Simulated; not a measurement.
## Mg2Ge (Fm-3m): spin-orbit coupling beyond the local functionals

Wanted: gaps of Mg2Ge (Fm-3m) with and without spin-orbit coupling, with cost.

Calculated with an electronic-structure code; density functionals with and without spin-orbit coupling, plane waves, PAW.

The database entry behind the starting cell differs from later determinations by our own check (0.1 to 0.3 % short, probably kX units), so it need not match the best structure at ambient conditions.

**1. Set-up**

The structure is cubic, space group Fm-3m (No. 225). Conventional cell: a = 6.378 Å, b = 6.378 Å, c = 6.378 Å, α = 90.00°, β = 90.00°, γ = 90.00°. Nearest to Mg lie 4 Ge at 2.76 Å. Nearest to Ge lie 8 Mg at 2.76 Å. Farther neighbours are not listed.

The cell and positions come from the Crystallography Open Database and are kept as given unless a step says otherwise.

**2. HSE06, 4×4×4 mesh**

This step: DFT, HSE06, plane waves, PAW; PAW set soft_1.

The input, input.yaml:

```yaml
crystal:
  lattice:
    - [0.0, 3.189, 3.189]
    - [3.189, 0.0, 3.189]
    - [3.189, 3.189, 0.0]
  atoms:
    - { symbol: Mg, position: [0.25, 0.25, 0.25] }
    - { symbol: Mg, position: [0.75, 0.75, 0.75] }
    - { symbol: Ge, position: [0.0, 0.0, 0.0] }
kpoints:
  mp_grid: { grid: [4, 4, 4] }
  band_path:
    path:
      - [0.0, 0.0, 0.0]
      - [0.5, 0.0, 0.5]
      - [0.625, 0.25, 0.625]
      - [0.375, 0.375, 0.75]
      - [0.5, 0.5, 0.5]
      - [0.5, 0.25, 0.75]
    npoints: 1
hamiltonian:
  xc: hse06
  pseudopotentials: { kind: paw, paw: { folder: soft_1 } }
scf:
  occupations: { method: fixed }
  n_extra_bands: 5
output:
  eigenvalues: true
```

On the command line:

```bash
$ dft run input.yaml --threads 24 --pin off --max-ram 82944MiB --backend cuda --events-out ev --progress --plain --runs-dir out --devices 1 --max-vram 78GiB
```

Numbers of over 12 decimals in the logs are rounded to 6 here.

Output:

```text
scf.n_extra_bands = 5 over 17 filled bands (N_el = 34.0): the run solves 22 bands
GPUs: using 1 of 1 available (devices: 1).
Engine: dft, aarch64-unknown-linux-gnu
Pseudopotentials: kind: paw
Pseudopotential: Mg, paw, valence charge 10, recommended cutoff 420 eV (normal), soft_1/Mg.paw
Pseudopotential: Ge, paw, valence charge 14, recommended cutoff 420 eV (normal), soft_1/Ge.paw
Functional definition: HSE06
  parameter a = 0.25
  parameter omega = 0.11/bohr
  exchange = pbe_x - a*pbe_x_sr(omega) + a*exact_x_sr(omega)
  correlation = pbe_c
davidson cushion auto → on  (no smearing: the cushion is to keep the highest requested band from converging to the state above it; pin scf.eigensolver.cushion to override)
device memory: the entry about to start is reckoned to put 2.5 GiB on a device that reports 180.5 GiB free (of which the cap on the GPU budget leaves the run 78.0 GiB)
GPU FFT provider: cuFFT
GPU libraries: cuBLAS 13.8.1, cuFFT 12.4.0, cuSOLVER 12.3.2
GPU matrix products: emulated (plane waves: as basis.precision tells), large ones in fixed point in workspaces of 1.00 GiB
Crystal: 3 atoms, lattice volume = 64.862 Å³
Basis set: ecut = 420 eV, 1243 PW (Γ)
Bands: 22, of which v1, the nominal top of the filled ones, is band 17 counted from 1 (16 counted from 0)
Symmetry: 48 space group operations
Space group: Fm-3m (ITA 225), of the structure as read, at distance tolerance 4.0e-5 Å
k-points: 8 of 64
Non-local potential: Mg, projectors of the file, l = 0: 3, l = 1: 2, l = 2: 1
Non-local potential: Ge, projectors of the file, l = 0: 2, l = 1: 2, l = 2: 3, l = 3: 1
PAW form: soft (Blöchl's): semilocal exchange-correlation on the pseudo side does not see the compensation charge
PAW frozen core: Mg, regenerated for the run's functional, and the local potential with it (the file was generated under x = pbe(κ = 0.804, μ = 0.219515), c = pbe(β = 0.066725))
PAW frozen core: Ge, regenerated for the run's functional, and the local potential with it (the file was generated under x = pbe(κ = 0.804, μ = 0.219515), c = pbe(β = 0.066725))
PAW one-centre angular grid: Mg, 110 points (default); XC on 96 Gauss nodes
PAW one-centre angular grid: Ge, 590 points (default); XC on 64 Gauss nodes
Initial density: superposition of atomic densities (chi_scale 0.1, normalization cell, long waves kept (reshape's long-wave potential 0.00 eV rms))
Initial wavefunctions: pseudopotential atomic-orbital guess
GPU buffer pool allocated for 32768 grid points (all kernels)
GPU transforms: local potential and band sums: pruned to the plane-wave sphere, on 30×32×32
[...]
GPU buffer pool allocated for 32768 grid points (all kernels)
GPU transforms: local potential and band sums: pruned to the plane-wave sphere, on 30×32×32
Exchange kernel: α = 0.2500, screened, ω = 0.2079 Å⁻¹, Wigner–Seitz truncation, v(0) = 1039.1372 eV·Å³, q-mesh 4×4×4, nearest image of the exchange supercell L = 18.04 Å, pair-density grid 18×18×18, without the augmentation charges, whose exchange is taken in its separable form by FFT convolution over the k-point mesh (sized by the pseudopotential files, 25×25×25 at the most), smooth part of the exact exchange by density-matrix convolution in up to 1.54 GiB of GPU memory as planned if the GPU has room (build and FFT work areas not counted)
Frozen-core exchange: fock
SCF iter   1: F=—  HF=-8144.825833 eV  |F-HF|=—  |Δ(HF+E_count)|=         —  Δρ=5.11e-5  dr2=1.65e-6  ethr=8.42e-7  ⟨swp⟩=2.2  Hψ=394  notcnv=0
preconditioner: auto → none  [insulator: Δε(μ)=0.522 eV  Ē_g=9.084 eV  n_scr=14 (ndim 8)  ℏωp=13.0 eV  f_vac=0.032]
iter 2 solved again at ethr=1.19e-10 eV; its pass at ethr=3.42e-9 eV (dr2=4.06e-8 eV) is discarded
SCF iter   2: F=-8144.825833 eV  HF=-8144.825833 eV  |F-HF|=9.60e-8  |Δ(HF+E_count)|=   5.70e-7  Δρ=1.14e-5  dr2=7.23e-8  ethr=1.19e-10  ⟨swp⟩=2.1  Hψ=983  notcnv=0
SCF 3 converged in 2 iterations: F = -8144.825833 eV  dr2 = 7.23e-8
hybrid outer 2: dexx = +2.246e-7 eV, tail = 2.93e-7 eV, Δε = 3.74e-3 eV (about 5.30e-4 eV left of the loop's levels)
device memory: the entry about to start is reckoned to put 0.4 GiB on a device that reports 182.4 GiB free (of which the cap on the GPU budget leaves the run 78.0 GiB)
NSCF: frozen V_eff on 6 k-points
hybrid SCF converged: 2 outer / 7 inner (+6 warm-up), last move |dexx| = 2.25e-7 eV, tail = 2.93e-7 eV
Stability not checked: this state was not tested for a lower state beside it, because the functional holds exact exchange (a hybrid, or Hartree-Fock), whose exchange loop this test does not read (fock_operator; see scf.lower_state_search)
Free energy (F): -8144.825833 eV
Frozen-core exchange: fock
Harris-Foulkes:  -8144.825833 eV  (|F-HF|=9.60e-8)
Internal energy: -8144.825833 eV  (E = F + TS)
E sigma→0 (E₀):  -8144.825833 eV
Fermi energy:    6.638357 eV
--- Per-component energies (eV) ---
  E_band       = -957.462074
  E_kinetic    = 232.883651
  E_local      = -5705.005864  (includes V_loc(G=0)·N_el)
  E_nonlocal   = 605.631152
  E_hartree    = 2265.858081
  E_xc         = -101.725554
  E_vxc        = -108.325527  (∫ρ·V_xc dr)
  E_exx        = -156.848319  (= α·E_x^exact, valence–valence)
  E_paw        = -2482.652983  (= ΣΔE_a)
  E_vpaw       = -200.673184  (= ΣTr[D̂ρ^β])
  E_aug_tail   = -0.000317  (compensation charges beyond the density's cutoff)
  E_ewald      = -2802.530551
  E_core_change = -0.435129  (= ΣΔE_core)
  E_smearing   = -0.000000  (= −TS)
  E_closure    = -0.000000  (closes the sum)
  Σ components = -8144.825833   (vs F -8144.825833, Δ=0.00e0)
--- Band table (eV; the first three rows and the last of 8) ---
  k-point 0: bands = [... 13 lower, -4.1823, 6.6384, 6.6384, 6.6384, 8.3947, 10.0276, 10.0276, 10.0276, ... 1 higher]
  k-point 1: bands = [... 13 lower, -3.6165, 3.3953, 6.1549, 6.1549, 8.6686, 10.4886, 10.4886, 12.1871, ... 1 higher]
  k-point 2: bands = [... 13 lower, -2.7481, 1.2621, 5.8285, 5.8285, 8.2578, 9.9459, 9.9459, 12.1648, ... 1 higher]
  k-point 7: bands = [... 13 lower, -2.1720, 2.6017, 2.6017, 3.6907, 9.9252, 11.0805, 11.1110, 11.1110, ... 1 higher]
```

Run time: 3.6 s. Hardware: 1 × NVIDIA GB200 (shared by 2 runs) with 24 threads of Arm Neoverse V2, shared host; peak memory 1.2 GiB.

Numbers from this step:

```yaml
gap: 0.5214 eV
valence_top_at: Γ
conduction_bottom_at: X
least_direct_gap: 1.756 eV
exact_exchange_fraction: 0.25
```

The gap is indirect, with the least direct gap 1.23 eV higher.

**3. HSE06+SOC, 4×4×4 mesh**

The many-body steps leave out spin-orbit coupling, so its effect is taken from a two-component run, with twice the bands.

This step: DFT, HSE06 with spin-orbit coupling, plane waves, PAW; PAW set soft_1.

Edit input.yaml of step 2 so:

```diff
@@ -22,6 +22,9 @@
   xc: hse06
-  pseudopotentials: { kind: paw, paw: { folder: soft_1 } }
+  pseudopotentials: { kind: paw_fr, paw: { folder: soft_1 } }
 scf:
-  occupations: { method: fixed }
-  n_extra_bands: 5
+  occupations: { method: fermi_dirac, width: 0.02 }
+  n_extra_bands: 10
+magnetization:
+  noncollinear: true
+  spin_orbit: true
 output:
```

Output:

```text
[...]
GPUs: using 1 of 1 available (devices: 1).
[...]
non-collinear run that drives no moment, with spin-orbit: no starting moment large enough to seed its density (crystal.atoms[].spin), no starting occupations that ask for one, no magnetisation constraint and no magnetic field, so the semilocal B_xc is pinned to zero
[...]
Crystal: 3 atoms, lattice volume = 64.862 Å³
Basis set: ecut = 420 eV, 1243 PW (Γ)
Bands: 44, of which v1, the nominal top of the filled ones, is band 34 counted from 1 (33 counted from 0)
Symmetry: 48 space group operations + 48 with time reversal
[...]
k-points: 8 of 64
Projection manifold: j_resolved (fully-relativistic pseudo-atomic orbitals)
[...]
SCF iter   1: F=—  HF=-8143.433694 eV  |F-HF|=—  |Δ(HF+E_count)|=         —  Δρ=3.41e-2  dr2=6.30e-1  dr2_m=0.00e0 (ungated)  ethr=1.00e-1  |M|=0.00e0 ∫|m|=0.00e0 μB  |m|>n=0.0e0 m-floor=0.0e0 τ_xc=0.0e0  β_m=0.30  ⟨swp⟩=6.4  Hψ=1170  notcnv=0
[...]
SCF iter   2: F=—  HF=-8143.400229 eV  |F-HF|=—  |Δ(HF+E_count)|=   3.35e-2  Δρ=2.15e-2  dr2=2.48e-1  dr2_m=0.00e0 (ungated)  ethr=1.85e-3  |M|=0.00e0 ∫|m|=0.00e0 μB  |m|>n=0.0e0 m-floor=0.0e0 τ_xc=0.0e0  β_m=0.52  ⟨swp⟩=5.1  Hψ=847  notcnv=0  defer=4
[...]
SCF iter   9: F=-8143.419501 eV  HF=-8143.419501 eV  |F-HF|=1.82e-11  |Δ(HF+E_count)|=  7.74e-10  Δρ=4.16e-7  dr2=6.41e-11  dr2_m=0.00e0 (ungated)  ethr=1.24e-11  |M|=0.00e0 ∫|m|=0.00e0 μB  |m|>n=0.0e0 m-floor=0.0e0 τ_xc=0.0e0  ⟨swp⟩=3.0  Hψ=801  notcnv=0
SCF 1 converged in 9 iterations: F = -8143.419501 eV  dr2 = 6.41e-11
[...]
Projection manifold: j_resolved (fully-relativistic pseudo-atomic orbitals)
[...]
Frozen-core exchange: fock
[...]
SCF 2 stopped early in 5 iterations: F = -8144.201182 eV  dr2 = 6.41e-6
hybrid outer 1: dexx = +7.338e-3 eV, tail = 7.40e-5 eV
[...]
Projection manifold: j_resolved (fully-relativistic pseudo-atomic orbitals)
[...]
Frozen-core exchange: fock
[...]
SCF 3 converged in 4 iterations: F = -8144.201196 eV  dr2 = 4.63e-9
[...]
NSCF: frozen V_eff on 6 k-points
[...]
Magnetization: |M| = 0.0000 μB,  M = (+0.0000, +0.0000, +0.0000) μB
Absolute magnetization: 0.0000 μB (∫|m|)
  site 0: m = (+0.0000, +0.0000, +0.0000) μB, |m| = 0.0000 μB  (R = 1.14 Å)
  site 1: m = (+0.0000, +0.0000, +0.0000) μB, |m| = 0.0000 μB  (R = 1.14 Å)
  site 2: m = (+0.0000, +0.0000, +0.0000) μB, |m| = 0.0000 μB  (R = 1.14 Å)
Free energy (F): -8144.201196 eV
Frozen-core exchange: fock
[...]
Internal energy: -8144.201195 eV  (E = F + TS)
E sigma→0 (E₀):  -8144.201196 eV
Entropy (-TS):   -0.000000 eV (-0.000 meV/atom)
Fermi energy:    6.929127 eV
[...]
--- Band table (eV; the first three rows and the last of 8) ---
  k-point 0: bands = [... 30 lower, 6.7066, 6.7066, 6.7066, 6.7066, 8.3950, 8.3950, 10.0173, 10.0173, ... 6 higher]
  k-point 1: bands = [... 30 lower, 6.0925, 6.0925, 6.2161, 6.2161, 8.6687, 8.6687, 10.4822, 10.4822, ... 6 higher]
  k-point 2: bands = [... 30 lower, 5.7676, 5.7676, 5.8876, 5.8876, 8.2580, 8.2580, 9.9442, 9.9442, ... 6 higher]
  k-point 7: bands = [... 30 lower, 2.6294, 2.6294, 3.6915, 3.6915, 9.9235, 9.9235, 11.0807, 11.0807, ... 6 higher]
```

Run time: 5.5 s. Hardware: 1 × NVIDIA GB200 (shared by 2 runs) with 24 threads; peak memory 1.6 GiB.

Numbers from this step:

| Quantity | Value |
| --- | --- |
| gap | 0.4531 eV |
| valence top at | Γ |
| conduction bottom at | X |
| least direct gap | 1.688 eV |
| exact-exchange fraction | 0.25 |

The gap stands −0.07 eV against HSE06.

**4. Together**

Times are wall times on 1 × NVIDIA GB200 (shared by 2 runs) with 24 threads of Arm Neoverse V2, shared host, good to a factor of about two.

```
level  gap (eV)  with coupling (eV)  change (eV)   time  with coupling
HSE06      0.52                0.45        −0.07  3.6 s          5.5 s
```

**5. Summary of results**

```yaml
hse06: 0.52 eV
hse06_soc: 0.45 eV
```

**Reading.** Spin-orbit coupling changes the gap by −0.07 eV and the least direct gap by −0.07 eV.

[Paths, hosts, dates, memory and timing lines, banners, echoed tables and standing remarks are left out of the program output.]

[Logs are printed without paths, hosts, clocks, repeated set-up lines and the standing remarks that a program may print on its own settings, such as how far it seeks lower states.]

[Runs of the session that timed out or met a known fault of the program may be left out.]

[Cells called generated may have been cut or substituted from an entry of the Crystallography Open Database or the Materials Project.]

[Hosts, paths, dates, database ids (printed as entryN), source tags and the programs' standing remarks are cut or masked in the printed files.]
